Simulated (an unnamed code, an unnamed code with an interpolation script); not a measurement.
# G0W0 band structure of LiTaO3 (R3c), part 2 of 2

Aim: the G0W0 bands of LiTaO3 (R3c) along the symmetry lines, with the gap off the mesh.

unnamed code; LDA, Wannier functions and G0W0, plane waves, PAW. Known limits of the many-body steps: not at the basis limit; no spin-orbit coupling.

So far. Step 2 (LDA bands): The gap is indirect, with the least direct gap 0.02 eV higher. The pressure of -6 GPa says that this functional would shrink the cell; it is kept. Step 3 (Wannier functions (O:2p Ta:5d) on 8×8×8): Near the gap the model misses directly solved bands by 0.1 meV r.m.s. and by 1 meV at most in the window tested. This tests the starting bands, not the corrections carried with them.

**4. G0W0 at every point of the mesh: 4×4×4 mesh, 440 empty bands, screening to 150 eV, PAW set soft_1 files**

Now the one-shot GW correction: screening in the RPA, then the self-energy of the levels asked for.

This step: G0W0 on LDA, plane waves, PAW; PAW set soft_1.

Input file input.yaml:

```yaml
crystal:
  lattice:
    - [2.577, 1.4878316437, 4.5943333333]
    - [-2.577, 1.4878316437, 4.5943333333]
    - [0.0, -2.9756632874, 4.5943333333]
  atoms:
    - { symbol: Li, position: [0.2808, 0.2808, 0.2808] }
    - { symbol: Li, position: [0.7808, 0.7808, 0.7808] }
    - { symbol: Ta, position: [0.0009, 0.0009, 0.0009] }
    - { symbol: Ta, position: [0.5009, 0.5009, 0.5009] }
    - { symbol: O, position: [0.11927, 0.3637, 0.72643] }
    - { symbol: O, position: [0.72643, 0.11927, 0.3637] }
    - { symbol: O, position: [0.3637, 0.72643, 0.11927] }
    - { symbol: O, position: [0.22643, 0.8637, 0.61927] }
    - { symbol: O, position: [0.8637, 0.61927, 0.22643] }
    - { symbol: O, position: [0.61927, 0.22643, 0.8637] }
kpoints:
  mp_grid: { grid: [4, 4, 4] }
hamiltonian:
  xc: lda
  pseudopotentials: { kind: paw, paw: { folder: soft_1 }, xc_functional: pbe }
scf:
  occupations: { method: fixed }
gw:
  n_empty_bands: 440
  ecut_chi: 150.0
  qp_bands: [v18, c7]
  screening: { model: contour_deformation }
```

Launch:

```console
$ dft run input.yaml --threads 3 --pin off --max-ram 92160MiB --backend cuda --events-out ev --progress --plain --runs-dir out --devices 1 --max-vram 13GiB
```

Numbers of over 12 decimals in the logs are rounded to 6 here.

What it wrote:

```text
GPUs: using 1 of 1 available (devices: 1).
[...]
GPU FFT provider: cuFFT
GPU libraries: cuBLAS 13.8.2, cuFFT 12.4.0, cuSOLVER 12.3.4
Crystal: 10 atoms, lattice volume = 105.692 Å³
Basis set: ecut = 420 eV, 2079 PW (Γ)
Bands: 44, of which v1, the nominal top of the filled ones, is band 34 counted from 1 (33 counted from 0)
Symmetry: 6 space group operations
[...]
k-points: 13 of 64 (time reversal used)
[...]
GPU buffer pool allocated for 64000 grid points (all kernels)
[...]
SCF iter   1: F=—  HF=-23114.965486 eV  |F-HF|=—  |Δ(HF+E_count)|=         —  Δρ=6.07e-2  dr2=2.95e0  ethr=3.10e-3  ⟨swp⟩=4.0  Hψ=2020  notcnv=0  defer=61
[...]
SCF iter   8: F=-23114.359930 eV  HF=-23114.359930 eV  |F-HF|=3.29e-9  |Δ(HF+E_count)|=   1.27e-7  Δρ=4.33e-6  dr2=2.04e-8  ethr=1.47e-10  ⟨swp⟩=11.0  Hψ=2082  notcnv=0
SCF 1 converged in 8 iterations: F = -23114.359930 eV  dr2 = 2.04e-8
[...]
G₀W₀ screening: q 1/13
[... further progress lines ...]
[...]
SCF converged after 8 iterations
Free energy (F): -23114.359930 eV
[...]
Internal energy: -23114.359930 eV  (E = F + TS)
E sigma→0 (E₀):  -23114.359930 eV
Fermi energy:    7.212478 eV
[...]
--- Band table (eV; the first three rows and the last of 13) ---
  k-point 0: bands = [... 30 lower, 6.7409, 6.8547, 7.2125, 7.2125, 11.0197, 11.0197, 11.3712, 13.1097, ... 6 higher]
  k-point 1: bands = [... 30 lower, 6.8174, 6.8751, 7.0430, 7.1557, 11.2985, 11.3351, 11.7514, 13.0047, ... 6 higher]
  k-point 2: bands = [... 30 lower, 6.8782, 6.8782, 6.9873, 6.9873, 11.8185, 11.8185, 12.4909, 12.4909, ... 6 higher]
  k-point 12: bands = [... 30 lower, 6.9296, 6.9296, 6.9296, 6.9296, 12.3951, 12.3951, 12.6989, 12.6989, ... 6 higher]
--- G₀W₀: contour deformation, 6 samples at zero and on the imaginary axis and 3 off it, 64 q-points, 440 empty bands' worth ---
  eigenvalues of the whole cell's RPA ε∞ on this k-mesh (on a slab, of 1 + 4πα/V) = 4.9080, 4.9080, 5.0035; static W/v taken at q = 0 is 0.202497
    ik  band        ε_KS         Σx   Σc(E_QP)       V_xc       Z   E_QP_lin       E_QP  E_QP is
     0    17      2.4382   -24.3659     5.4303   -18.3778  0.6604     1.8785     1.8805  root
     0    18      2.5362   -25.5077     5.2587   -19.7110  0.6806     1.9887     1.9982  root
     0    19      2.5362   -25.5077     5.2587   -19.7110  0.6806     1.9887     1.9982  root
     0    20      2.8608   -23.5816     5.2296   -17.8168  0.6631     2.3068     2.3256  root
     0    21      2.8608   -23.5816     5.2296   -17.8168  0.6631     2.3068     2.3256  root
     0    22      3.1523   -23.8544     5.2096   -18.0731  0.6788     2.5661     2.5806  root
     0    23      4.8953   -25.1465     4.7649   -19.6708  0.7338     4.1732     4.1846  root
     0    24      4.8953   -25.1465     4.7649   -19.6708  0.7338     4.1732     4.1846  root
     0    25      5.0738   -25.3270     4.6373   -20.0336  0.7363     4.4087     4.4178  root
     0    26      5.9063   -24.6539     4.7132   -19.2581  0.7325     5.2144     5.2237  root
     0    27      6.4512   -25.4229     4.6512   -20.1716  0.7359     5.8446     5.8511  root
     0    28      6.5523   -25.6238     4.3233   -20.7465  0.7428     5.9933     5.9983  root
     0    29      6.5523   -25.6238     4.3233   -20.7465  0.7428     5.9933     5.9983  root
     0    30      6.7409   -25.8487     4.5245   -20.7862  0.7386     6.1981     6.2029  root
[...]
12    37     12.6989   -15.0091    -5.0807   -21.3790  0.7680    14.0173    13.9881  root
    12    38     12.6989   -15.0091    -5.0807   -21.3790  0.7680    14.0173    13.9881  root
    12    39     12.6989   -15.0091    -5.0807   -21.3790  0.7680    14.0173    13.9881  root
    12    40     12.6989   -15.0091    -5.0807   -21.3790  0.7680    14.0173    13.9881  root
    12    41     16.0918    -7.9574    -4.7296   -13.6939  0.7919    17.1065    17.0986  root
```

Elapsed: 3.4 min, on 1 × NVIDIA H100 80GB HBM3 (shared by 6 runs) with 3 threads of AMD EPYC 7R13 (Zen 3), shared host; peak memory 1.6 GiB; 6.2 min of CPU time.

Numbers from this step:

| Property | Result |
| --- | --- |
| bands summed | 474 |
| RPA ε∞ on this mesh (eigenvalues) | 4.908, 4.908, 5.003 |
| plane waves in the screening matrix | 453 |
| q-points in the mesh | 64 |
| G0W0 gap on the mesh | 5.540 eV |
| k of the valence top | 0, 0, 0 |
| k of the conduction bottom | 0, 0, 0 |
| starting gap on the mesh | 3.807 eV |
| Z at the valence top | 0.7428 |
| Z at the conduction bottom | 0.7963 |
| least direct G0W0 gap on the computed points | 5.540 eV |

The gap on the mesh goes from 3.81 eV to 5.54 eV, a correction of +1.73 eV. Between the two edge states, bare exchange in place of the xc potential would open the gap by 10.94 eV, and correlation takes back 9.21 eV. The start differs from the 3.79 eV found before because this mesh misses an edge.

**5. Interpolating the corrections**

A script adds the corrections, carried to the Wannier functions and back, to the LDA levels, along the path and on a 13×13×13 mesh.

| Property | Result |
| --- | --- |
| G0W0 gap over the zone | 5.504 eV |
| conduction bottom at | Γ |
| starting gap over the zone | 3.78 eV |
| least direct G0W0 gap | 5.540 eV |
| G0W0 gap on the mesh | 5.540 eV |
| valence width, start | 4.963 eV |
| valence width, G0W0 | 5.003 eV |
| gap by a rigid shift | 5.513 eV |

Levels solved directly plus the interpolated quasiparticle correction. Limits: finite bands, cutoff and mesh; no spin-orbit coupling. Quasiparticle bands along the path, in eV, zero at the valence-band top of each set:

```csv
point,band 31,band 32,band 33,band 34,band 35,band 36,band 37,band 38
Γ,-0.51,-0.39,-0.03,-0.03,5.51,5.51,5.84,7.73
halfway,-0.58,-0.58,-0.03,-0.03,6.16,6.16,6.16,7.78
T,-0.34,-0.34,-0.34,-0.34,6.90,6.90,7.27,7.27
halfway,-0.64,-0.64,-0.33,-0.33,6.50,6.50,7.14,7.14
H2,-0.74,-0.74,-0.35,-0.35,6.08,6.08,7.00,7.00
jump to H0,-0.74,-0.74,-0.35,-0.35,6.08,6.08,7.00,7.00
halfway,-0.52,-0.52,-0.24,-0.24,6.07,6.07,7.05,7.05
L,-0.40,-0.40,-0.27,-0.27,6.33,6.33,7.03,7.03
halfway,-0.46,-0.40,-0.21,-0.09,5.79,5.83,6.26,7.57
Γ,-0.51,-0.39,-0.03,-0.03,5.51,5.51,5.84,7.73
halfway,-0.50,-0.38,-0.32,-0.04,5.84,6.13,6.28,7.25
S0,-0.90,-0.57,-0.48,-0.17,5.71,6.25,6.97,7.04
jump to S2,-0.90,-0.57,-0.48,-0.17,5.71,6.25,6.97,7.04
halfway,-0.92,-0.70,-0.44,-0.23,5.58,6.24,6.95,7.00
F,-0.95,-0.62,-0.48,-0.29,5.57,6.23,6.92,6.96
halfway,-0.60,-0.44,-0.22,-0.13,5.60,6.25,6.44,7.12
Γ,-0.51,-0.39,-0.03,-0.03,5.51,5.51,5.84,7.73
```

The same for LDA:

```csv
point,band 31,band 32,band 33,band 34,band 35,band 36,band 37,band 38
Γ,-0.49,-0.38,-0.02,-0.02,3.79,3.79,4.14,5.88
T,-0.30,-0.30,-0.30,-0.30,5.16,5.16,5.46,5.46
H2,-0.69,-0.69,-0.32,-0.32,4.36,4.36,5.21,5.21
H0,-0.69,-0.69,-0.32,-0.32,4.36,4.36,5.21,5.21
L,-0.36,-0.36,-0.25,-0.25,4.58,4.58,5.26,5.26
Γ,-0.49,-0.38,-0.02,-0.02,3.79,3.79,4.14,5.88
S0,-0.84,-0.53,-0.44,-0.15,3.99,4.52,5.19,5.25
S2,-0.84,-0.53,-0.44,-0.15,3.99,4.52,5.19,5.25
F,-0.87,-0.59,-0.44,-0.27,3.85,4.50,5.11,5.18
Γ,-0.49,-0.38,-0.02,-0.02,3.79,3.79,4.14,5.88
```

Minima of the lowest conduction band, from levels solved directly at the displaced points, plus the interpolated correction; masses are left empty at degenerate points, on flat bands and where the interpolated correction rules the curvature; G0W0 masses are rough. Conduction valleys, by row:

```csv
point,k (reciprocal lattice),valleys in the zone,G0W0 level above the valence top (eV),LDA level above the valence top (eV),G0W0 principal masses (m_e),LDA principal masses (m_e)
Γ,0.000 0.000 0.000,1,5.504,3.78,-,-
-,-0.474 0.000 0.474,6,5.563,3.845,0.519 7.372 10.844,0.533 8.221 8.723
```

Second differences of levels solved directly at the displaced points, plus the interpolated correction, at the quasiparticle band edges; no spin-orbit coupling; left empty where the band is flat or the interpolated correction rules the curvature. Effective masses, by row:

```csv
carrier,point,Cartesian direction,band,LDA mass (m_e),G0W0 mass (m_e)
hole,0.184 0.144 0.143,100,34,1.892,1.739
hole,0.184 0.144 0.143,010,34,3.547,3.655
hole,0.184 0.144 0.143,001,34,2.266,1.871
hole,0.184 0.144 0.143,110,34,1.57,1.417
hole,0.184 0.144 0.143,111,34,2.052,1.751
electron,Γ,100,36,1.114,1.096
electron,Γ,010,35,2.654,3.359
electron,Γ,010,36,1.12,1.137
electron,Γ,001,35,0.6,0.587
electron,Γ,001,36,0.6,0.586
electron,Γ,110,36,1.116,1.102
electron,Γ,111,35,2.624,3.156
electron,Γ,111,36,0.631,0.621
```

Corrections by starting level (eV, on the run's own energy scale, so only their differences matter):

```csv
start,correction
-4.93,−0.55
-4.48,−0.58
-3.89,−0.58
-3.42,−0.62
-2.81,−0.61
-2.53,−0.61
-1.70,−0.63
-1.21,−0.60
-0.77,−0.57
-0.52,−0.56
-0.28,−0.55
-0.01,−0.52
3.81,+1.21
4.57,+1.22
5.34,+1.26
5.99,+1.32
8.54,+1.08
```

**6. LDA+SOC bands, for comparison**

The many-body steps leave out spin-orbit coupling, so its effect is taken from a two-component run, with twice the bands.

This step: DFT, LDA with spin-orbit coupling, plane waves, PAW; PAW set soft_1.

Changes to input.yaml since step 4:

```diff
@@ -18,11 +18,20 @@
   mp_grid: { grid: [4, 4, 4] }
+  band_path:
+    path:
+      - [[0.0, 0.0, 0.0], [-0.5, -0.5, -0.5], [-0.5, -0.23658182, -0.76341818]]
+      - [[-0.23658182, 0.23658182, -0.5], [0.0, 0.0, -0.5], [0.0, 0.0, 0.0], [0.0, 0.36829091, -0.36829091]]
+      - [[-0.36829091, 0.0, -0.63170909], [-0.5, 0.0, -0.5], [0.0, 0.0, 0.0]]
+    npoints: 10
 hamiltonian:
   xc: lda
-  pseudopotentials: { kind: paw, paw: { folder: soft_1 }, xc_functional: pbe }
+  pseudopotentials: { kind: paw_fr, paw: { folder: soft_1 }, xc_functional: pbe }
 scf:
-  occupations: { method: fixed }
-gw:
-  n_empty_bands: 440
-  ecut_chi: 150.0
-  qp_bands: [v18, c7]
-  screening: { model: contour_deformation }
+  occupations: { method: fermi_dirac, width: 0.02 }
+  n_extra_bands: 14
+magnetization:
+  noncollinear: true
+  spin_orbit: true
+output:
+  eigenvalues: true
+  forces: true
+  stress: true
```

What it wrote:

```text
[...]
GPUs: using 1 of 1 available (devices: 1).
[...]
non-collinear run that drives no moment, with spin-orbit: no starting moment large enough to seed its density (crystal.atoms[].spin), no starting occupations that ask for one, no magnetisation constraint and no magnetic field, so the semilocal B_xc is pinned to zero
[...]
GPU FFT provider: cuFFT
GPU libraries: cuBLAS 13.8.2, cuFFT 12.4.0, cuSOLVER 12.3.4
Crystal: 10 atoms, lattice volume = 105.692 Å³
Basis set: ecut = 420 eV, 2079 PW (Γ)
Bands: 82, of which v1, the nominal top of the filled ones, is band 68 counted from 1 (67 counted from 0)
Symmetry: 6 space group operations + 6 with time reversal
[...]
k-points: 13 of 64 (time reversal used)
Projection manifold: j_resolved (fully-relativistic pseudo-atomic orbitals)
[...]
GPU buffer pool allocated for 64000 grid points (all kernels)
[...]
SCF iter   1: F=—  HF=-23158.262937 eV  |F-HF|=—  |Δ(HF+E_count)|=         —  Δρ=6.02e-2  dr2=2.95e0  dr2_m=0.00e0 (ungated)  ethr=3.10e-3  |M|=0.00e0 ∫|m|=0.00e0 μB  |m|>n=0.0e0 m-floor=0.0e0 τ_xc=0.0e0  β_m=0.30  ⟨swp⟩=6.5  Hψ=4918  notcnv=0  defer=8
[...]
spin=Noncollinear: Resta preconditioning applied to the charge; magnetization (m_x, m_y, m_z) channels mix plain (no charge-response kernel on spin).
[...]
site 7: m = (+0.0000, +0.0000, +0.0000) μB, |m| = 0.0000 μB  (R = 0.79 Å)
  site 8: m = (+0.0000, +0.0000, +0.0000) μB, |m| = 0.0000 μB  (R = 0.79 Å)
  site 9: m = (+0.0000, +0.0000, +0.0000) μB, |m| = 0.0000 μB  (R = 0.79 Å)
Free energy (F): -23157.684412 eV
[...]
Internal energy: -23157.684412 eV  (E = F + TS)
E sigma→0 (E₀):  -23157.684412 eV
Fermi energy:    9.088420 eV
[...]
--- Forces (eV/Å), atoms counted from 1 ---
  atom   1  Li     0.00000000     0.00000000     0.06043172
  atom   2  Li     0.00000000     0.00000000     0.06043172
  atom   3  Ta    -0.00000000    -0.00000000    -0.16848678
  atom   4  Ta    -0.00000000    -0.00000000    -0.16848678
  atom   5  O      0.10045246    -0.01462983     0.03602029
  atom   6  O     -0.03755642     0.09430930     0.03602029
  atom   7  O     -0.06289604    -0.07967946     0.03602029
  atom   8  O      0.06289604    -0.07967946     0.03602029
  atom   9  O     -0.10045246    -0.01462983     0.03602029
  atom  10  O      0.03755642     0.09430930     0.03602029
  max |Σ_I F_I| component: 1.16e-5 eV/Å
--- Stress (GPa, compression-positive) ---
       -6.396627       0.000000      -0.000000
        0.000000      -6.396627      -0.000000
       -0.000000       0.000000      -6.114830
  P = ⅓ Tr σ = -6.3027 GPa (-63.027 kbar)
--- Band table (eV; the first three rows and the last of 13) ---
  k-point 0: bands = [... 64 lower, 7.1967, 7.1967, 7.2280, 7.2280, 10.9224, 10.9224, 11.0274, 11.0274, ... 10 higher]
  k-point 1: bands = [... 64 lower, 7.0420, 7.0422, 7.1481, 7.1673, 11.1252, 11.2185, 11.3793, 11.4604, ... 10 higher]
  k-point 2: bands = [... 64 lower, 6.9873, 6.9873, 7.0037, 7.0037, 11.7298, 11.7298, 11.8280, 11.8280, ... 10 higher]
  k-point 12: bands = [... 64 lower, 6.9517, 6.9517, 6.9542, 6.9542, 12.3224, 12.3224, 12.3224, 12.3224, ... 10 higher]
[key lines of the parts left out:]
SCF converged after 8 iterations
Magnetization: |M| = 0.0000 μB,  M = (+0.0000, +0.0000, +0.0000) μB
```

The job ended after 16 s (1 × NVIDIA H100 80GB HBM3 (shared by 6 runs) with 3 threads; peak memory 1.3 GiB).

This step gave:

| Item | Value |
| --- | --- |
| pressure | -6.303 GPa |
| filled bands | 68 |
| gap | 3.669 eV |
| valence top at | k = (-0.150, -0.150, -0.150) |
| conduction bottom at | Γ |
| least direct gap | 3.694 eV |

The gap stands −0.12 eV against LDA.

Electronic bands along the path, in eV, zero at the top of the highest nominally filled band:

```csv
point,band 65,band 66,band 67,band 68,band 69,band 70,band 71,band 72
Γ,-0.06,-0.06,-0.03,-0.03,3.67,3.67,3.77,3.77
halfway,-0.07,-0.07,-0.03,-0.02,4.22,4.30,4.30,4.36
T,-0.30,-0.30,-0.30,-0.30,5.07,5.07,5.07,5.07
halfway,-0.32,-0.32,-0.30,-0.30,4.61,4.61,4.79,4.79
H2,-0.35,-0.35,-0.31,-0.31,4.21,4.21,4.42,4.42
jump to H0,-0.35,-0.35,-0.31,-0.31,4.21,4.21,4.42,4.42
halfway,-0.26,-0.26,-0.22,-0.22,4.20,4.20,4.41,4.41
L,-0.27,-0.27,-0.25,-0.25,4.48,4.48,4.57,4.57
halfway,-0.21,-0.21,-0.11,-0.09,3.87,3.96,4.13,4.21
Γ,-0.06,-0.06,-0.03,-0.03,3.67,3.67,3.77,3.77
halfway,-0.32,-0.31,-0.05,-0.05,3.97,4.14,4.30,4.38
S0,-0.48,-0.44,-0.18,-0.16,3.85,4.02,4.45,4.55
jump to S2,-0.48,-0.44,-0.18,-0.16,3.85,4.02,4.45,4.55
halfway,-0.47,-0.41,-0.24,-0.21,3.75,3.88,4.46,4.52
F,-0.46,-0.46,-0.29,-0.29,3.80,3.80,4.48,4.48
halfway,-0.25,-0.23,-0.13,-0.11,3.81,3.83,4.42,4.46
Γ,-0.06,-0.06,-0.03,-0.03,3.67,3.67,3.77,3.77
```

**7. Outcome**

```
LDA gap                             : 3.78 eV
G0W0 gap over the zone              : 5.50 eV, indirect
least direct G0W0 gap, in the model : 5.54 eV
with the spin-orbit change          : 5.39 eV
GW settings                         : 4×4×4 mesh, 440 empty bands, screening to 150 eV, PAW set soft_1 files
known limits                        : not at the basis limit; no spin-orbit coupling
```

**Reading.** The Wannier model follows the LDA bands to under 1 meV r.m.s. near the gap. The G0W0 gap over the zone is 5.50 eV, indirect, from k = (0.184, 0.144, 0.143) to Γ; on the mesh alone it is 5.54 eV, and a rigid shift of the LDA bands would give 5.51 eV. The valence width in the model goes from 4.96 eV to 5.00 eV. At the band edge the lightest electron mass is 0.6 m_e at the start and 0.59 m_e in G0W0; the G0W0 masses rest on corrections from the 4×4×4 mesh alone and are rough. LDA+SOC gives a gap of 3.67 eV on the same path, a spin-orbit change of −0.12 eV that would bring the G0W0 gap to 5.39 eV. Bands and cutoff are finite, so the gap is not at the basis limit. The miss can reach some tenths of an eV and take either sign; the mesh is an error of its own. Above the frozen window of the model the interpolated levels need not meet the computed ones, even at points of the mesh.

[Paths, hosts, dates, memory and timing lines, banners, echoed tables and standing remarks are left out of the program output.]

[Logs are printed without paths, hosts, clocks, repeated set-up lines and the standing remarks that a program may print on its own settings, such as how far it seeks lower states.]

[Runs of the session that timed out or met a known fault of the program may be left out.]

[Hosts, paths, dates, database ids (printed as entryN), source tags and the programs' standing remarks are cut or masked in the printed files.]
